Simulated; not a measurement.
# CdTe (F-43m): how G0W0 depends on its starting point

How much of the starting functional survives in the G0W0 gap of CdTe (F-43m)?

Method: G0W0 on several functionals, plane waves, PAW.

This is a report of a sequence of runs, with most program output left out.

In doubt: masses and optical values from hybrid runs of this build are listed as unsure (steps 4, 5), which bears on the screening that GW takes from such a start.

## Step 1: The structure

The structure is cubic, space group F-43m (No. 216). Conventional cell: a = 6.480 Å, b = 6.480 Å, c = 6.480 Å, α = 90.00°, β = 90.00°, γ = 90.00°. Cd has 4 Te at 2.81 Å nearest. Nearest to Te lie 4 Cd at 2.81 Å. Farther neighbours and most contacts between anions are not listed.

The cell and positions come from the Crystallography Open Database and are kept as given unless a step says otherwise. Spin-orbit coupling is left out unless a step names it.

## Step 2: G0W0 on LDA

Now the one-shot GW correction: screening in the RPA, then the self-energy of the levels asked for. This step takes hard PAW files.

This step: G0W0 on LDA, plane waves, PAW.

input.yaml reads:

```yaml
crystal:
  lattice:
    - [0.0, 3.24, 3.24]
    - [3.24, 0.0, 3.24]
    - [3.24, 3.24, 0.0]
  atoms:
    - { symbol: Cd, position: [0.0, 0.0, 0.0] }
    - { symbol: Te, position: [0.25, 0.25, 0.25] }
kpoints:
  mp_grid: { grid: [6, 6, 6] }
hamiltonian:
  xc: lda
  pseudopotentials: { kind: paw, source: dft }
scf:
  occupations: { method: fixed }
gw:
  n_empty_bands: 610
  ecut_chi: 250
  qp_bands: [v2, c2]
  qp_kpoints: band_edges
  screening: { model: contour_deformation }
```

Run with:

```sh
> dft run input.yaml --threads 3 --pin off --max-ram 92160MiB --backend cuda --events-out ev --progress --plain --runs-dir out --devices 1 --max-vram 13GiB
```

Run time: 90 s. Hardware: 1 × NVIDIA H100 80GB HBM3 (shared by 6 runs) with 3 threads of AMD EPYC 7R13 (Zen 3), shared host; peak memory 3 GiB.

This step gave:

```
bands summed                                 : 628
RPA ε∞ on this mesh (eigenvalues)            : 25.28, 25.28, 25.28
plane waves in the screening matrix          : 609
q-points in the mesh                         : 216
G0W0 gap on the mesh                         : 1.253 eV
k of the valence top                         : 0, 0, 0
k of the conduction bottom                   : 0, 0, 0
starting gap on the mesh                     : 0.5090 eV
Z at the valence top                         : 0.7274
Z at the conduction bottom                   : 0.7518
least direct G0W0 gap on the computed points : 1.253 eV
```

The gap on the mesh goes from 0.51 eV to 1.25 eV, a correction of +0.74 eV. Between the two edge states, bare exchange in place of the xc potential would open the gap by 5.59 eV, and correlation takes back 4.85 eV.

## Step 3: G0W0 on PBE

One-shot GW remembers its start. Another functional's orbitals and levels show by how much.

This step: G0W0 on PBE, plane waves, PAW.

input.yaml: that of step 2 with these lines changed.

```diff
@@ -11,3 +11,3 @@
 hamiltonian:
-  xc: lda
+  xc: pbe
   pseudopotentials: { kind: paw, source: dft }
```

Run time: 77 s. Hardware: 1 × NVIDIA H100 80GB HBM3 (shared by 6 runs) with 3 threads; peak memory 3 GiB.

This step gave:

```
bands summed                                 : 628
RPA ε∞ on this mesh (eigenvalues)            : 12.90, 12.90, 12.90
plane waves in the screening matrix          : 609
q-points in the mesh                         : 216
G0W0 gap on the mesh                         : 1.397 eV
k of the valence top                         : 0, 0, 0
k of the conduction bottom                   : 0, 0, 0
starting gap on the mesh                     : 0.7708 eV
Z at the valence top                         : 0.7465
Z at the conduction bottom                   : 0.7717
least direct G0W0 gap on the computed points : 1.397 eV
```

Against the run with 6×6×6 mesh, 610 empty bands, screening to 250 eV, hard PAW files on LDA, the gap moves by +0.14 eV, while the start moved by +0.26 eV.

## Step 4: G0W0 on HSE06

This step: G0W0 on HSE06, plane waves, PAW.

input.yaml: that of step 3 with these lines changed.

```diff
@@ -11,3 +11,3 @@
 hamiltonian:
-  xc: pbe
+  xc: hse06
   pseudopotentials: { kind: paw, source: dft }
```

It took 2.1 min on 1 × NVIDIA H100 80GB HBM3 (shared by 6 runs) with 3 threads; peak memory 3.4 GiB.

Numbers from this step:

| Quantity | Value |
| --- | --- |
| bands summed | 628 |
| RPA ε∞ on this mesh (eigenvalues) | 6.649, 6.649, 6.649 |
| plane waves in the screening matrix | 609 |
| G0W0 gap on the mesh | 1.952 eV |
| k of the valence top | 0, 0, 0 |
| k of the conduction bottom | 0, 0, 0 |
| starting gap on the mesh | 1.632 eV |
| least direct G0W0 gap on the computed points | 1.952 eV |

Against the run with 6×6×6 mesh, 610 empty bands, screening to 250 eV, hard PAW files on PBE, the gap moves by +0.56 eV, while the start moved by +0.86 eV.

## Step 5: G0W0 on PBE0

This step: G0W0 on PBE0, plane waves, PAW.

input.yaml: that of step 4 with these lines changed.

```diff
@@ -11,3 +11,3 @@
 hamiltonian:
-  xc: hse06
+  xc: pbe0
   pseudopotentials: { kind: paw, source: dft }
```

It took 2.5 min on 1 × NVIDIA H100 80GB HBM3 (shared by 6 runs) with 3 threads; peak memory 3.3 GiB.

Numbers from this step:

```
bands summed                                 : 628
RPA ε∞ on this mesh (eigenvalues)            : 5.710, 5.710, 5.710
plane waves in the screening matrix          : 609
G0W0 gap on the mesh                         : 2.134 eV
k of the valence top                         : 0, 0, 0
k of the conduction bottom                   : 0, 0, 0
starting gap on the mesh                     : 2.227 eV
least direct G0W0 gap on the computed points : 2.134 eV
```

Against the run with 6×6×6 mesh, 610 empty bands, screening to 250 eV, hard PAW files on HSE06, the gap moves by +0.18 eV, while the start moved by +0.60 eV.

## Step 6: Side by side

All on the 6×6×6 mesh with 610 empty bands and screening to 250 eV. Times are wall times on 1 × NVIDIA H100 80GB HBM3 (shared by 6 runs) with 3 threads of AMD EPYC 7R13 (Zen 3), shared host, good to a factor of about two.

```csv
start,starting gap (eV),shift (eV),G0W0 gap (eV),RPA ε∞ (harmonic mean),"Z (valence, conduction)",time
LDA,0.51,+0.74,1.25,25.28,"0.73, 0.75",90 s
PBE,0.77,+0.63,1.40,12.90,"0.75, 0.77",77 s
HSE06,1.63,+0.32,1.95,6.65,"0.79, 0.81",2.1 min
PBE0,2.23,−0.09,2.13,5.71,"0.81, 0.83",2.5 min
```

The parts of the quasiparticle energy at the two band edges (eV; QP = start + Σx + Σc − Vxc):

```csv
run,edge,start,Σx,Σc,Vxc,Z,QP
LDA,valence top,7.46,-17.76,1.05,-16.24,0.73,6.99
LDA,conduction bottom,7.97,-9.82,-3.80,-13.90,0.75,8.24
PBE,valence top,7.77,-17.74,1.16,-15.89,0.75,7.08
PBE,conduction bottom,8.54,-9.64,-3.74,-13.31,0.77,8.47
HSE06,valence top,7.29,-17.59,0.94,-16.14,0.79,6.78
HSE06,conduction bottom,8.92,-9.09,-3.73,-12.64,0.81,8.73
PBE0,valence top,6.96,-17.60,0.85,-16.46,0.81,6.68
PBE0,conduction bottom,9.19,-9.06,-3.67,-12.35,0.83,8.81
```

For a hybrid start, Vxc holds its share of exact exchange.

## Step 7: Outcome

```
G0W0@LDA     : 1.25 eV (start 0.51 eV)
G0W0@PBE     : 1.40 eV (start 0.77 eV)
G0W0@HSE06   : 1.95 eV (start 1.63 eV)
G0W0@PBE0    : 2.13 eV (start 2.23 eV)
known limits : not at the basis limit; mesh may overstate the screening; no spin-orbit coupling; coarse k mesh
```

In words: The starting gaps span 1.72 eV and the G0W0 gaps 0.88 eV. Between LDA and PBE0, 0.88 eV of the 1.72 eV survives, 51 %. PBE0 screens less than LDA (ε∞ 5.71 against 25.28). Of the 0.88 eV by which its G0W0 gap is higher, the correlation part gives +0.32 eV, and exchange with the one-particle terms, which follow the orbitals, +0.56 eV. On PBE0 the correction is negative: that start lies above its own G0W0 value. The smallest correction, −0.09 eV, is on PBE0, the start nearest to reproducing itself. Bands and cutoff are finite, so the gap is not at the basis limit. The miss can reach some tenths of an eV and take either sign; the mesh is an error of its own. The 6×6×6 mesh is coarse for this cell (its supercell is 27 Å along the shortest edge). The RPA ε∞ on it, from the LDA start, is 25.28; such meshes misread the long-range screening, most where the gap is narrow. The program warns that the mesh is coarse for exact exchange, which bears on the hybrid start's gap. For the LDA start: The RPA ε∞ on this mesh reaches over 25; with a narrow direct gap a coarse mesh can overstate it, and the correction is then too small. The many-body steps are scalar-relativistic: spin-orbit coupling is not in them. The program marks a band-edge row as in doubt, so the gap is less sure than its digits.

[Paths, hosts, dates, memory and timing lines, banners, echoed tables and standing remarks are left out of the program output.]

[Logs are printed without paths, hosts, clocks, repeated set-up lines and the standing remarks that a program may print on its own settings, such as how far it seeks lower states.]

[Runs of the session that timed out or met a known fault of the program may be left out.]

[Cells called generated may have been cut or substituted from an entry of the Crystallography Open Database or the Materials Project.]

[Hosts, paths, dates, database ids (printed as entryN), source tags and the programs' standing remarks are cut or masked in the printed files.]
